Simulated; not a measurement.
# Dielectric function and optical constants of CdI2, part 2 of 3

What colour and refractive index does CdI2 have at this level of theory? The cell comes from an older database entry, whose edges can differ from later determinations, mostly by under a per cent.

DFT, PBE, plane-wave PAW, default files, scalar-relativistic, independent-particle optical response without local fields.

So far. Step 2 (Ground state and bands): There is a gap, 2.40 eV on the path, so no carriers' term is needed. The cell is left with a pressure of 1.9 GPa and forces up to 0.12 eV/Å, as it stands unrelaxed at this level.

## 3. Spectrum

With the density converged, the vertical transitions are summed over the zone.

This step: DFT, PBE, plane-wave PAW, default files, scalar-relativistic, independent-particle optical response without local fields.

Contents of input.yaml:

```yaml
crystal:
  lattice:
    - [4.244, 0.0, 0.0]
    - [-2.122, 3.6754118137, 0.0]
    - [0.0, 0.0, 6.859]
  atoms:
    - { symbol: I, position: [0.6666666667, 0.3333333333, 0.7508] }
    - { symbol: I, position: [0.3333333333, 0.6666666667, 0.2492] }
    - { symbol: Cd, position: [0.0, 0.0, 0.0] }
kpoints:
  mp_grid: { grid: [6, 6, 4] }
scf:
  occupations: { method: fixed }
hamiltonian:
  xc: pbe
  pseudopotentials: { kind: paw }
output:
  optics:
    e_range: [0, 22]
    de: 0.05
    sigma: 0.1
    nscf_kmesh: { grid: [9, 9, 5] }
    bands: { spectra_wanted_up_to: 22 }
```

Launch:

```bash
$ dft run input.yaml --threads 4 --pin off --max-ram 8192MiB --backend cpu --events-out ev --progress --plain --runs-dir out
```

Numbers of over 12 decimals in the logs are rounded to 6 here.

Log:

```text
[...]
Crystal: 3 atoms, lattice volume = 106.990 Å³
Basis set: ecut = 420 eV, 2081 PW (Γ)
Bands: 33, of which v1, the nominal top of the filled ones, is band 27 counted from 1 (26 counted from 0)
Symmetry: 12 space group operations
[...]
k-points: 24 of 144
[...]
SCF iter   1: F=—  HF=-23281.987719 eV  |F-HF|=—  |Δ(HF+E_count)|=         —  Δρ=5.91e-4  dr2=3.71e-4  ethr=1.77e-3  ⟨swp⟩=5.2  Hψ=2790  notcnv=0  defer=86
[...]
SCF iter  10: F=-23281.988080 eV  HF=-23281.988080 eV  |F-HF|=1.09e-11  |Δ(HF+E_count)|=  1.09e-11  Δρ=7.25e-8  dr2=4.39e-12  ethr=1.00e-12  ⟨swp⟩=10.8  Hψ=4437  notcnv=0
SCF 1 converged in 10 iterations: F = -23281.988080 eV  dr2 = 4.39e-12
[...]
NSCF: frozen V_eff on 50 k-points
[...]
output.optics: what the bands over the 82 summed would add to eps1, eps2 and the energy-loss function is held between a lower and an upper bound (6 Lanczos steps). eps1, eps2 and their loss function (loss_summed_bands) are given on every row as the summed bands alone make them. Along an axis, on a row where the two bounds hold the loss function to about 1 % of the greater of itself and 0.5 % of |1/eps|, its cell (loss_completed) is given, with the completed eps1 and eps2 that it is formed of (a cell that is left empty reads nan in the table and null in the record). The two bounds hold it so along every axis on all 441 rows up to 22.000 eV. [rest of the remark cut]
SCF converged after 10 iterations
Free energy (F): -23281.988080 eV
[...]
Internal energy: -23281.988080 eV  (E = F + TS)
E sigma→0 (E₀):  -23281.988080 eV
Fermi energy:    6.230244 eV
[...]
--- Band table (eV; the first three rows and the last of 24) ---
  k-point 0: bands = [... 23 lower, 5.9267, 6.0821, 6.0821, 6.1021, 8.7331, 10.7001, 12.5852, 12.5852, ... 2 higher]
  k-point 1: bands = [... 23 lower, 5.8504, 5.8504, 6.1700, 6.1700, 9.3352, 10.7361, 12.4776, 12.4776, ... 2 higher]
  k-point 2: bands = [... 23 lower, 5.8033, 5.8033, 6.2288, 6.2288, 9.8592, 10.7469, 12.3793, 12.3793, ... 2 higher]
  k-point 23: bands = [... 23 lower, 3.5780, 3.9497, 5.9734, 5.9734, 9.7180, 11.7865, 11.7865, 13.3422, ... 2 higher]
```

Wall time 45 s (4 threads of Intel Xeon Platinum 8559C (Emerald Rapids), shared host); peak memory 1.6 GiB; 2.9 min of CPU time.

Read-outs, printed or worked out from the files:

- electronic dielectric constant ε∞, mean over x, y and z (by symmetry where fewer were run): 6.034
- absorption onset, first axis (α over 10⁴ cm⁻¹, or the direct gap if that lies higher): 2.669 eV
- main peak of Im epsilon, first axis: 5.391 eV
- centre of weight of the strongest loss peak in the window: 16.42 eV
- photocurrent from vertical transitions in a film 500 nm thick on a perfect mirror (two passes), AM1.5G, no front reflection, all carriers collected: 4.310 mA/cm²
- least direct gap on the mesh: 2.631 eV
- bands summed: 82
- spectra valid up to: 30.81 eV
- program's estimate of the k-sum error in Im epsilon: 0.05 %
- electrons in the f-sum: 36.68

The Im ε has structure finer than the step of the table below, so its rows give means over 0.5 eV, whole bins alone (the curve runs from 0 to 22 eV). Peaks (eV: height): E ∥ x or y 3.95: 10.2, 5.40: 10.5, 6.50: 7.41, 8.05: 6.40; E ∥ z 3.50: 5.53, 4.55: 5.25, 5.70: 11.8, 6.80: 9.72, 8.10: 4.86.

The Im ε by photon energy; means over each step:

```
photon energy (eV)  E ∥ x or y  E ∥ z
               2.0           0      0
               2.5      0.0834  0.154
               3.0        1.52   3.27
               3.5        4.25   5.34
               4.0        9.15   4.33
               4.5        7.02   4.64
               5.0        6.44   3.64
               5.5        9.98   9.92
               6.0        6.66   9.50
               6.5        6.76   7.59
               7.0        5.39   8.25
               7.5        5.12   4.41
               8.0        5.56   4.17
               8.5        3.78   4.23
               9.0        2.77   3.33
               9.5        2.82   2.51
              10.0        2.10   1.97
              10.5        1.76   1.76
              11.0        1.39   1.56
              11.5        1.24   1.37
              12.0        1.08  0.969
              12.5        1.10   1.05
              13.0        1.06   1.09
              13.5       0.998   1.03
              14.0        1.08  0.989
              14.5       0.892  0.878
              15.0       0.587  0.710
              15.5       0.502  0.484
              16.0       0.466  0.468
              16.5       0.513  0.483
              17.0       0.463  0.439
              17.5       0.474  0.441
              18.0       0.432  0.452
              18.5       0.447  0.435
              19.0       0.399  0.400
              19.5       0.371  0.371
              20.0       0.335  0.356
              20.5       0.319  0.389
              21.0       0.320  0.364
              21.5       0.296  0.318
```

Re ε against photon energy:

```
photon energy (eV)  E ∥ x or y    E ∥ z
               0.0        6.09     5.92
               0.5        6.14     5.97
               1.0        6.30     6.12
               1.5        6.59     6.42
               2.0        7.11     6.97
               2.5        8.17     8.26
               3.0        9.77     9.88
               3.5        10.6     7.21
               4.0        7.06     5.47
               4.5        3.60     6.27
               5.0        7.12     6.81
               5.5        2.58     7.98
               6.0      -0.176    0.720
               6.5       0.892     1.93
               7.0      -0.372    -1.68
               7.5       0.157    -2.09
               8.0     -0.0282    0.259
               8.5       -2.26    -1.37
               9.0       -1.06    -1.71
               9.5       -1.29    -1.60
              10.0       -1.11   -0.964
              10.5       -1.09   -0.984
              11.0      -0.696   -0.602
              11.5      -0.616   -0.820
              12.0      -0.305   -0.398
              12.5      -0.129   0.0559
              13.0      -0.166   -0.227
              13.5      0.0227  -0.0119
              14.0    -0.00289  -0.0730
              14.5      -0.299   -0.115
              15.0      -0.138   -0.191
              15.5      0.0466   0.0274
              16.0       0.212    0.194
              16.5       0.273    0.269
              17.0       0.322    0.304
              17.5       0.326    0.380
              18.0       0.403    0.418
              18.5       0.400    0.389
              19.0       0.424    0.454
              19.5       0.443    0.471
              20.0       0.476    0.535
              20.5       0.538    0.558
              21.0       0.538    0.511
              21.5       0.561    0.522
              22.0       0.601    0.580
```

The reflectivity at normal incidence has structure finer than the step of the table below, so its rows give means over 1 eV, whole bins alone (the curve runs from 0 to 22 eV). Peaks (eV: height): E ∥ x or y 3.9: 37.0, 5.8: 39.5, 6.8: 36.6, 8.4: 45.4, 9.7: 39.3, 14.7: 26.8; E ∥ z 3.0: 28.6, 5.9: 40.7, 7.2: 47.2, 9.6: 42.6, 11.6: 36.2, 13.1: 22.8, 15.2: 25.4.

The reflectivity at normal incidence by photon energy; means over each step:

```
photon energy (eV)  E ∥ x or y (%)  E ∥ z (%)
                 1            18.6       18.1
                 2            20.8       20.5
                 3            27.2       27.5
                 4            33.8       24.6
                 5            30.5       27.0
                 6            34.6       37.2
                 7            33.2       42.0
                 8            36.9       34.2
                 9            36.6       38.7
                10            37.0       36.5
                11            33.4       31.6
                12            25.3       28.1
                13            19.9       19.5
                14            19.4       19.5
                15            23.4       22.6
                16            12.2       12.9
                17            8.47       8.29
                18            6.46       5.99
                19            5.53       5.05
                20            4.09       3.57
                21            3.05       3.59
```

Values under 1 per cm are given as 1. Absorption coefficient against photon energy:

```
photon energy (eV)  E ∥ x or y (1/cm)  E ∥ z (1/cm)
             0.000                  1             1
             0.500                  1             1
             1.000                  1             1
             1.500                  1             1
             2.000                  1             1
             2.500               78.8           481
             3.000              74599         1.7e5
             3.500              2.2e5         3.4e5
             4.000              6.4e5         3.5e5
             4.500              6.9e5         4.5e5
             5.000              4.9e5         2.9e5
             5.500              1.1e6         9.1e5
             6.000              1.1e6         1.3e6
             6.500              1.2e6         1.1e6
             7.000              1.2e6         1.6e6
             7.500              1.2e6         1.4e6
             8.000              1.4e6         1.2e6
             8.500              1.6e6         1.4e6
             9.000              1.3e6         1.5e6
             9.500              1.4e6         1.5e6
            10.000              1.3e6         1.3e6
            10.500              1.3e6         1.3e6
            11.000              1.2e6         1.2e6
            11.500              1.2e6         1.3e6
            12.000              1.0e6         1.0e6
            12.500              1.0e6         9.1e5
            13.000              1.0e6         1.1e6
            13.500              9.6e5         1.0e6
            14.000              1.0e6         1.0e6
            14.500              1.1e6         1.0e6
            15.000              9.2e5         1.0e6
            15.500              7.6e5         7.5e5
            16.000              6.2e5         6.5e5
            16.500              6.8e5         6.4e5
            17.000              5.9e5         5.8e5
            17.500              6.3e5         5.6e5
            18.000              5.5e5         5.7e5
            18.500              6.0e5         5.8e5
            19.000              5.4e5         5.3e5
            19.500              5.1e5         5.0e5
            20.000              4.7e5         4.7e5
            20.500              4.3e5         5.1e5
            21.000              4.4e5         5.0e5
            21.500              4.2e5         4.7e5
            22.000              3.9e5         4.0e5
```

Table of refractive index n and extinction k by photon energy:

```
photon energy (eV)  n, E ∥ x or y  k, E ∥ x or y  n, E ∥ z  k, E ∥ z
                 0           2.47              0      2.43         0
                 1           2.51              0      2.47         0
                 2           2.67              0      2.64         0
                 3           3.14          0.245      3.19     0.551
                 4           3.10           1.59      2.50     0.872
                 5           2.84          0.961      2.67     0.581
                 6           1.73           1.78      2.29      2.13
                 7           1.53           1.64      1.85      2.26
                 8           1.77           1.77      1.55      1.46
                 9          0.950           1.40     0.990      1.64
                10          0.778           1.31     0.780      1.25
                11          0.649           1.06     0.724      1.06
                12          0.641          0.846     0.578     0.856
                13          0.678          0.791     0.672     0.824
                14          0.729          0.731     0.671     0.724
                15          0.475          0.603     0.521     0.680
                16          0.600          0.384     0.595     0.399
                17          0.663          0.343     0.646     0.335
                18          0.704          0.303     0.717     0.310
                19          0.709          0.280     0.727     0.274
                20          0.727          0.229     0.767     0.230
                21          0.763          0.208     0.753     0.236
                22          0.795          0.174     0.783     0.182
```

From ε follow the optical constants at some laser and lamp lines:

```
wavelength (nm)  n xy   k xy  R (%) xy     1/α xy   n z    k z  R (%) z      1/α z
           1064  2.53  0.000      18.7  over 1 mm  2.49  0.000     18.2  over 1 mm
            532  2.77  0.000      22.1  over 1 mm  2.76  0.000     22.0  over 1 mm
            450  3.06  0.098      25.8     365 nm  3.16  0.158     27.1     227 nm
            405  3.16  0.269      27.3     120 nm  3.16  0.619     28.6      52 nm
            365  3.36  0.557      30.4      52 nm  2.96  0.914     28.3      32 nm
            308  3.04  1.572      35.3      16 nm  2.49  0.852     22.8      29 nm
            193  2.12  1.683      32.5     9.1 nm  2.17  1.662     32.2     9.2 nm
```

Rows near the edge hang on the gap, which this functional as a rule makes too small, and phonon-assisted absorption is left out.

Through 1 µm of it, D65 light comes out yellow-green (x = 0.394, y = 0.475; 63 % transmitted). A larger true gap would move the edge to shorter wavelengths and change the colour.

At 1064 nm the birefringence n(z) − n(x) is -0.035: the crystal is uniaxial negative at this level.

The f-sum over the summed bands holds 36.7 of the cell's 54 electrons outside the frozen cores, 32 of which lie in bands more than 12 eV below the Fermi level, whose transitions come at higher energies. Up to 22 eV the strength has a mean oscillator energy of 6.8 eV, well above the main peak, so higher transitions carry much of it.

(Part 2 of 3 ends here.)

[Logs are printed without paths, hosts, clocks, repeated set-up lines and the standing remarks that a program may print on its own settings, such as how far it seeks lower states.]

[Hosts, paths, dates, database ids (printed as entryN), source tags and the programs' standing remarks are cut or masked in the printed files.]
